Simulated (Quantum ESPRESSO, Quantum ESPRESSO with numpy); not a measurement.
# RbBr: deformation potentials from strained cells

What does a small strain do to the gap and valleys of RbBr?

Method: DFT PBE, scalar-relativistic, plane waves, PseudoDojo norm-conserving pseudopotentials, in Quantum ESPRESSO 7.5.

Report form: the programs' logs are mostly left out.

The database entry behind the starting cell differs from later determinations by our own check (about 0.5 % short), so it need not match the best structure at ambient conditions.

## Step 1: Starting point

The structure is cubic, space group Fm-3m (No. 225). The conventional cell has a = 6.854 Å, b = 6.854 Å, c = 6.854 Å, α = 90.00°, β = 90.00°, γ = 90.00°. Nearest to Rb lie 6 Br at 3.43 Å. Br has 6 Rb at 3.43 Å nearest. Farther neighbours and most contacts between anions are not listed.

## Step 2: Ground state

The self-consistent density of the unstrained cell, on which its band runs build.

scf.in reads:

```
 &control
    calculation='scf',
    prefix='x',
    outdir='./tmp',
    pseudo_dir='./pseudo',
    tprnfor=.true.,
    tstress=.true.,
 /
 &system
    ibrav=0,
    nat=2,
    ntyp=2,
    ecutwfc=46.0,
    occupations='fixed',
    nbnd=10,
 /
 &electrons
    conv_thr=1.0d-12,
    mixing_beta=0.7,
    electron_maxstep=100,
 /
ATOMIC_SPECIES
 Rb     85.4678  Rb.upf
 Br     79.9040  Br.upf
CELL_PARAMETERS angstrom
     0.000000000    3.427000000    3.427000000
     3.427000000    0.000000000    3.427000000
     3.427000000    3.427000000    0.000000000
ATOMIC_POSITIONS crystal
 Rb     0.000000000   0.000000000   0.000000000
 Br     0.500000000   0.500000000   0.500000000
K_POINTS automatic
 6 6 6 0 0 0
```

The run is started by

```
> OMP_NUM_THREADS=1 mpirun -n 4 pw.x -nk 4 -in scf.in > scf.out
```

Run time: 3.4 s. Hardware: 4 MPI ranks of Intel Xeon Platinum 8559C (Emerald Rapids), shared host; peak memory 0.08 GiB; 13 s of CPU time.

This step gave:

- free energy: -1166.4523 eV
- energy per atom: -583.2261 eV
- volume per atom: 40.25 Å³
- pressure: 0.9570 GPa
- gap on the ground-state mesh: 4.365 eV

At this level the gap is 4.37 eV on the k-mesh of the self-consistent run, which can miss the band edges.

## Step 3: Curvature at the band edges

The curvature is taken from levels at small steps around each extremum, in 13 directions and at two step lengths.

bands.in reads:

```
 &control
  verbosity = 'high'
    calculation='bands',
    prefix='x',
    outdir='./tmp',
    pseudo_dir='./pseudo',
 /
 &system
  nbnd = 16
    ibrav=0,
    nat=2,
    ntyp=2,
    ecutwfc=46.0,
    occupations='fixed',
 /
 &electrons
  diago_full_acc = .true.
  diago_thr_init = 1.0d-9
    conv_thr=1.0d-12,
    mixing_beta=0.7,
    electron_maxstep=100,
 /
ATOMIC_SPECIES
 Rb     85.4678  Rb.upf
 Br     79.9040  Br.upf
CELL_PARAMETERS angstrom
     0.000000000    3.427000000    3.427000000
     3.427000000    0.000000000    3.427000000
     3.427000000    3.427000000    0.000000000
ATOMIC_POSITIONS crystal
 Rb     0.000000000   0.000000000   0.000000000
 Br     0.500000000   0.500000000   0.500000000
K_POINTS crystal
 106
   0.000000000  0.000000000  0.000000000 1
   0.000000000  0.004363392  0.004363392 1
   0.004363392  0.000000000  0.004363392 1
   0.004363392  0.004363392  0.000000000 1
   0.003085384  0.003085384  0.006170768 1
  -0.003085384  0.003085384  0.000000000 1
   0.003085384  0.006170768  0.003085384 1
  -0.003085384  0.000000000  0.003085384 1
      [... 98 more points cut here ...]
```

The run is started by

```
> OMP_NUM_THREADS=1 mpirun -n 4 pw.x -nk 4 -in bands.in > bands.out
```

Run time: 11 s. Hardware: 4 MPI ranks; peak memory 0.08 GiB.

This step gave:

```yaml
gap: 4.365 eV
least_direct_gap_at_the_extrema: 4.365 eV
```

Principal masses from central differences at 0.008 and 0.03 1/Å; none where several bands meet, where no mass tensor could be fitted or where the gap at the point is too small for a parabola; 0.04 and 0.08 1/Å away from Γ, extrapolated to zero step, since the plane-wave count jumps with k. Band extrema:

```csv
band,point,k1,k2,k3,valleys in the zone,degeneracy,E - E_VBM (eV),direct gap there (eV),m1 (m_e),m2 (m_e),m3 (m_e),DOS mass of one valley (m_e),conductivity mass (m_e),non-parabolicity (1/eV)
conduction,Γ,0,0,0,1,1,4.365,4.365,0.372,0.372,0.372,0.372,0.372,-
valence,Γ,0,0,0,1,3,0,4.365,-,-,-,-,-,-
```

The refined gap is 4.365 eV, within a few meV of the value on the ground-state mesh. The valence top is threefold here, which spin–orbit coupling would split.

## Step 4: Ground state of the strained cell: uniform, +1 %

Uniform scaling of the cell gives the volume potentials and the stiffness against it.

The cell differs from the one that the last finished run ended in (a 4.847 → 4.895 Å, b 4.847 → 4.895 Å, c 4.847 → 4.895 Å).

Changes to scf.in since step 2:

```diff
@@ -17,3 +17,3 @@
  &electrons
-    conv_thr=1.0d-12,
+    conv_thr=1.0d-10,
     mixing_beta=0.7,
@@ -25,5 +25,5 @@
 CELL_PARAMETERS angstrom
-     0.000000000    3.427000000    3.427000000
-     3.427000000    0.000000000    3.427000000
-     3.427000000    3.427000000    0.000000000
+     0.000000000    3.461270000    3.461270000
+     3.461270000    0.000000000    3.461270000
+     3.461270000    3.461270000    0.000000000
 ATOMIC_POSITIONS crystal
```

The run is started by

```
> OMP_NUM_THREADS=1 mpirun -n 4 pw.x -nk 4 -in scf.in > scf.out
```

It took 3.2 s on 4 MPI ranks; peak memory 0.25 GiB; 12 s of CPU time.

The run ends at a pressure of 0.50 GPa.

## Step 5: Strained cell: uniform, +1 %

The levels at the band extrema in this cell.

bands.in reads:

```
 &control
  verbosity = 'high'
    calculation='bands',
    prefix='x',
    outdir='./tmp',
    pseudo_dir='./pseudo',
 /
 &system
  nbnd = 16
    ibrav=0,
    nat=2,
    ntyp=2,
    ecutwfc=46.0,
    occupations='fixed',
 /
 &electrons
  diago_full_acc = .true.
  diago_thr_init = 1.0d-9
    conv_thr=1.0d-10,
    mixing_beta=0.7,
    electron_maxstep=100,
 /
ATOMIC_SPECIES
 Rb     85.4678  Rb.upf
 Br     79.9040  Br.upf
CELL_PARAMETERS angstrom
     0.000000000    3.461270000    3.461270000
     3.461270000    0.000000000    3.461270000
     3.461270000    3.461270000    0.000000000
ATOMIC_POSITIONS crystal
 Rb     0.000000000   0.000000000   0.000000000
 Br     0.500000000   0.500000000   0.500000000
K_POINTS crystal
 2
   0.000000000  0.000000000  0.000000000 1
   0.000000000  0.000000000  0.000000000 1
```

The run is started by

```
> OMP_NUM_THREADS=1 mpirun -n 4 pw.x -nk 4 -in bands.in > bands.out
```

Run time: 1.6 s. Hardware: 4 MPI ranks; peak memory 0.25 GiB.

From the highest filled level of the list; bands 1 to 8 are filled. Levels at the listed points:

```csv
k1,k2,k3,band 6 (eV),band 7 (eV),band 8 (eV),band 9 (eV),band 10 (eV),band 11 (eV)
0,0,0,0,0,0,4.29,7.277,7.277
0,0,0,0,0,0,4.29,7.277,7.277
```

## Step 6: Ground state of the strained cell: uniform, -1 %

The opposite sign, so that central differences cancel the even orders.

The cell differs from the one that the last finished run ended in (a 4.895 → 4.798 Å, b 4.895 → 4.798 Å, c 4.895 → 4.798 Å).

Changes to scf.in since step 4:

```diff
@@ -25,5 +25,5 @@
 CELL_PARAMETERS angstrom
-     0.000000000    3.461270000    3.461270000
-     3.461270000    0.000000000    3.461270000
-     3.461270000    3.461270000    0.000000000
+     0.000000000    3.392730000    3.392730000
+     3.392730000    0.000000000    3.392730000
+     3.392730000    3.392730000    0.000000000
 ATOMIC_POSITIONS crystal
```

The run is started by

```
> OMP_NUM_THREADS=1 mpirun -n 4 pw.x -nk 4 -in scf.in > scf.out
```

The job ended after 3.1 s (4 MPI ranks; peak memory 0.25 GiB).

The run ends at a pressure of 1.49 GPa.

## Step 7: Strained cell: uniform, -1 %

Changes to bands.in since step 5:

```diff
@@ -26,5 +26,5 @@
 CELL_PARAMETERS angstrom
-     0.000000000    3.461270000    3.461270000
-     3.461270000    0.000000000    3.461270000
-     3.461270000    3.461270000    0.000000000
+     0.000000000    3.392730000    3.392730000
+     3.392730000    0.000000000    3.392730000
+     3.392730000    3.392730000    0.000000000
 ATOMIC_POSITIONS crystal
```

The run is started by

```
> OMP_NUM_THREADS=1 mpirun -n 4 pw.x -nk 4 -in bands.in > bands.out
```

It took 1.7 s on 4 MPI ranks; peak memory 0.25 GiB; 5.8 s of CPU time.

From the highest filled level of the list; bands 1 to 8 are filled. Levels at the listed points:

```csv
k1,k2,k3,band 6 (eV),band 7 (eV),band 8 (eV),band 9 (eV),band 10 (eV),band 11 (eV)
0,0,0,0,0,0,4.444,7.294,7.294
0,0,0,0,0,0,4.444,7.294,7.294
```

## Step 8: Ground state of the strained cell: along z, +1 %

A stretch along z lowers the symmetry: it can split degenerate edges and shift valleys on the z axis against those on x and y.

The cell differs from the one that the last finished run ended in (a 4.798 → 4.871 Å, b 4.798 → 4.871 Å, c 4.798 → 4.847 Å, γ 60.0 → 59.7°).

Changes to scf.in since step 6:

```diff
@@ -25,5 +25,5 @@
 CELL_PARAMETERS angstrom
-     0.000000000    3.392730000    3.392730000
-     3.392730000    0.000000000    3.392730000
-     3.392730000    3.392730000    0.000000000
+     0.000000000    3.427000000    3.461270000
+     3.427000000    0.000000000    3.461270000
+     3.427000000    3.427000000    0.000000000
 ATOMIC_POSITIONS crystal
```

The run is started by

```
> OMP_NUM_THREADS=1 mpirun -n 4 pw.x -nk 4 -in scf.in > scf.out
```

Run time: 4.4 s. Hardware: 4 MPI ranks; peak memory 0.25 GiB; 17 s of CPU time.

The run ends at a pressure of 0.80 GPa.

## Step 9: Strained cell: along z, +1 %

Changes to bands.in since step 7:

```diff
@@ -26,5 +26,5 @@
 CELL_PARAMETERS angstrom
-     0.000000000    3.392730000    3.392730000
-     3.392730000    0.000000000    3.392730000
-     3.392730000    3.392730000    0.000000000
+     0.000000000    3.427000000    3.461270000
+     3.427000000    0.000000000    3.461270000
+     3.427000000    3.427000000    0.000000000
 ATOMIC_POSITIONS crystal
```

The run is started by

```
> OMP_NUM_THREADS=1 mpirun -n 4 pw.x -nk 4 -in bands.in > bands.out
```

Run time: 1.7 s. Hardware: 4 MPI ranks; peak memory 0.25 GiB; 5.9 s of CPU time.

From the highest filled level of the list; bands 1 to 8 are filled. Levels at the listed points:

```csv
k1,k2,k3,band 6 (eV),band 7 (eV),band 8 (eV),band 9 (eV),band 10 (eV),band 11 (eV)
0,0,0,-0.0106,0,0,4.336,7.242,7.301
0,0,0,-0.0106,0,0,4.336,7.242,7.301
```

## Step 10: Ground state of the strained cell: along z, -1 %

The same strain reversed: the difference of the two runs gives the linear term.

The cell differs from the one that the last finished run ended in (a 4.871 → 4.822 Å, b 4.871 → 4.822 Å, α 60.2 → 59.8°, β 60.2 → 59.8°, γ 59.7 → 60.3°).

Changes to scf.in since step 8:

```diff
@@ -25,4 +25,4 @@
 CELL_PARAMETERS angstrom
-     0.000000000    3.427000000    3.461270000
-     3.427000000    0.000000000    3.461270000
+     0.000000000    3.427000000    3.392730000
+     3.427000000    0.000000000    3.392730000
      3.427000000    3.427000000    0.000000000
```

The run is started by

```
> OMP_NUM_THREADS=1 mpirun -n 4 pw.x -nk 4 -in scf.in > scf.out
```

Elapsed: 4.7 s, on 4 MPI ranks; peak memory 0.25 GiB.

The run ends at a pressure of 1.13 GPa.

## Step 11: Strained cell: along z, -1 %

Changes to bands.in since step 9:

```diff
@@ -26,4 +26,4 @@
 CELL_PARAMETERS angstrom
-     0.000000000    3.427000000    3.461270000
-     3.427000000    0.000000000    3.461270000
+     0.000000000    3.427000000    3.392730000
+     3.427000000    0.000000000    3.392730000
      3.427000000    3.427000000    0.000000000
```

The run is started by

```
> OMP_NUM_THREADS=1 mpirun -n 4 pw.x -nk 4 -in bands.in > bands.out
```

Run time: 1.7 s. Hardware: 4 MPI ranks; peak memory 0.25 GiB.

From the highest filled level of the list; bands 1 to 8 are filled. Levels at the listed points:

```csv
k1,k2,k3,band 6 (eV),band 7 (eV),band 8 (eV),band 9 (eV),band 10 (eV),band 11 (eV)
0,0,0,-0.0125,-0.0125,0,4.383,7.261,7.261
0,0,0,-0.0125,-0.0125,0,4.383,7.261,7.261
```

## Step 12: Ground state of the strained cell: shear along [111], +1 %

A shear along [111] gives the trigonal potential and C44.

The cell differs from the one that the last finished run ended in (a 4.822 → 4.895 Å, b 4.822 → 4.895 Å, c 4.847 → 4.895 Å, α 59.8 → 58.7°, β 59.8 → 58.7°, γ 60.3 → 58.7°).

Changes to scf.in since step 10:

```diff
@@ -25,5 +25,5 @@
 CELL_PARAMETERS angstrom
-     0.000000000    3.427000000    3.392730000
-     3.427000000    0.000000000    3.392730000
-     3.427000000    3.427000000    0.000000000
+     0.068540000    3.461270000    3.461270000
+     3.461270000    0.068540000    3.461270000
+     3.461270000    3.461270000    0.068540000
 ATOMIC_POSITIONS crystal
```

The run is started by

```
> OMP_NUM_THREADS=1 mpirun -n 4 pw.x -nk 4 -in scf.in > scf.out
```

Run time: 4.4 s. Hardware: 4 MPI ranks; peak memory 0.25 GiB; 17 s of CPU time.

The run ends at a pressure of 0.95 GPa.

## Step 13: Strained cell: shear along [111], +1 %

Changes to bands.in since step 11:

```diff
@@ -26,5 +26,5 @@
 CELL_PARAMETERS angstrom
-     0.000000000    3.427000000    3.392730000
-     3.427000000    0.000000000    3.392730000
-     3.427000000    3.427000000    0.000000000
+     0.068540000    3.461270000    3.461270000
+     3.461270000    0.068540000    3.461270000
+     3.461270000    3.461270000    0.068540000
 ATOMIC_POSITIONS crystal
```

The run is started by

```
> OMP_NUM_THREADS=1 mpirun -n 4 pw.x -nk 4 -in bands.in > bands.out
```

Wall time 1.7 s (4 MPI ranks); peak memory 0.25 GiB.

From the highest filled level of the list; bands 1 to 8 are filled. Levels at the listed points:

```csv
k1,k2,k3,band 6 (eV),band 7 (eV),band 8 (eV),band 9 (eV),band 10 (eV),band 11 (eV)
0,0,0,-0.0491,0,0,4.345,7.122,7.346
0,0,0,-0.0491,0,0,4.345,7.122,7.346
```

## Step 14: Ground state of the strained cell: shear along [111], -1 %

The cell differs from the one that the last finished run ended in (a 4.895 → 4.799 Å, b 4.895 → 4.799 Å, c 4.895 → 4.799 Å, α 58.7 → 61.3°, β 58.7 → 61.3°, γ 58.7 → 61.3°).

Changes to scf.in since step 12:

```diff
@@ -25,5 +25,5 @@
 CELL_PARAMETERS angstrom
-     0.068540000    3.461270000    3.461270000
-     3.461270000    0.068540000    3.461270000
-     3.461270000    3.461270000    0.068540000
+    -0.068540000    3.392730000    3.392730000
+     3.392730000   -0.068540000    3.392730000
+     3.392730000    3.392730000   -0.068540000
 ATOMIC_POSITIONS crystal
```

The run is started by

```
> OMP_NUM_THREADS=1 mpirun -n 4 pw.x -nk 4 -in scf.in > scf.out
```

It took 4.4 s on 4 MPI ranks; peak memory 0.25 GiB; 17 s of CPU time.

The run ends at a pressure of 0.95 GPa.

## Step 15: Strained cell: shear along [111], -1 %

Changes to bands.in since step 13:

```diff
@@ -26,5 +26,5 @@
 CELL_PARAMETERS angstrom
-     0.068540000    3.461270000    3.461270000
-     3.461270000    0.068540000    3.461270000
-     3.461270000    3.461270000    0.068540000
+    -0.068540000    3.392730000    3.392730000
+     3.392730000   -0.068540000    3.392730000
+     3.392730000    3.392730000   -0.068540000
 ATOMIC_POSITIONS crystal
```

The run is started by

```
> OMP_NUM_THREADS=1 mpirun -n 4 pw.x -nk 4 -in bands.in > bands.out
```

Run time: 1.7 s. Hardware: 4 MPI ranks; peak memory 0.25 GiB; 5.9 s of CPU time.

From the highest filled level of the list; bands 1 to 8 are filled. Levels at the listed points:

```csv
k1,k2,k3,band 6 (eV),band 7 (eV),band 8 (eV),band 9 (eV),band 10 (eV),band 11 (eV)
0,0,0,-0.0459,-0.0459,0,4.332,7.176,7.176
0,0,0,-0.0459,-0.0459,0,4.332,7.176,7.176
```

## Step 16: Deformation potentials

Levels of different cells share no zero. Differences between bands need none; single edges are taken against the potential at the nuclei and a deep semicore band.

This step: DFT PBE, scalar-relativistic, plane waves, PseudoDojo norm-conserving pseudopotentials (Quantum ESPRESSO with numpy post-processing).

This step gave:

```yaml
bulk_modulus: 16.6 GPa
conduction_volume_potential: -0.409 eV, from the deepest semicore band
valence_volume_potential: 2.148 eV, from the deepest semicore band
c11: 38.9 GPa
c12: 5.4 GPa
c44: 3.7 GPa
shear_deformation_potential_b: -0.384 eV (Bir-Pikus, valence band at Γ)
shear_deformation_potential_d: -0.915 eV (Bir-Pikus, valence band at Γ)
effective_acoustic_potentials: 0.41, 2.53 eV, electrons and holes, as the scattering model takes them: the volume part, with a shear part where a uniaxial potential or b and d were obtained; below cubic symmetry the r.m.s. over the strain directions that were run, each counted once
volume_deformation_potential_of_the_gap: -2.557 eV, dE_gap/dlnV
pressure_coefficient_of_the_gap: 154 meV/GPa
```

Central differences at +-0.01; hydro per unit volume strain; trig: xy = yz = xz; mean over a degenerate set; potential at the nuclei: smooth potential under a Gaussian of 0.2 Å, mean over atoms; neither reference gives absolute potentials. Deformation, by row:

```csv
strain,band,point,kx (Å⁻¹),ky (Å⁻¹),kz (Å⁻¹),"dE/d(strain), from the electrostatic potential at the nuclei (eV)",the same from the deepest semicore band (eV),lowest branch less the mean (eV),highest branch less the mean (eV)
hydro,conduction,Γ,0,0,0,-1.468,-0.409,-,-
hydro,valence,Γ,0,0,0,1.089,2.148,0,0
zz,conduction,Γ,0,0,0,-1.465,-0.404,-,-
zz,valence,Γ,0,0,0,1.087,2.148,-0.768,0.384
trig,conduction,Γ,0,0,0,-0.013,-0.009,-,-
trig,valence,Γ,0,0,0,0.004,0.008,-3.168,1.584
```

One per cent more volume, by uniform scaling, moves the gap of 4.37 eV by -26 meV.

## Step 17: What came out

| Property | Result |
| --- | --- |
| bulk modulus | 16.6 GPa |
| conduction volume potential | -0.409 eV, from the deepest semicore band |
| valence volume potential | 2.148 eV, from the deepest semicore band |
| C11 | 38.9 GPa |
| C12 | 5.4 GPa |
| C44 | 3.7 GPa |
| shear deformation potential b | -0.384 eV (Bir-Pikus, valence band at Γ) |
| shear deformation potential d | -0.915 eV (Bir-Pikus, valence band at Γ) |
| effective acoustic potentials | 0.41, 2.53 eV, electrons and holes, as the scattering model takes them: the volume part, with a shear part where a uniaxial potential or b and d were obtained; below cubic symmetry the r.m.s. over the strain directions that were run, each counted once |
| volume deformation potential of the gap | -2.557 eV, dE_gap/dlnV |
| pressure coefficient of the gap | 154 meV/GPa |

**Reading.** The gap changes by -2.56 eV per unit of uniform volume strain, and by 154 meV per GPa of hydrostatic pressure. Uniform shrinking of the cell opens the gap. Differences between bands need no reference. Shifts of a single edge depend on the reference, and neither one used here is absolute. Spin–orbit coupling is left out, which can shift and split bands of the heavier elements.

[Launcher and loader lines and one remark on files are left out of these logs.]

[Logs are printed without paths, hosts, clocks, repeated set-up lines and the standing remarks that a program may print on its own settings, such as how far it seeks lower states.]

[Hosts, paths, dates, database ids (printed as entryN), source tags and the programs' standing remarks are cut or masked in the printed files.]
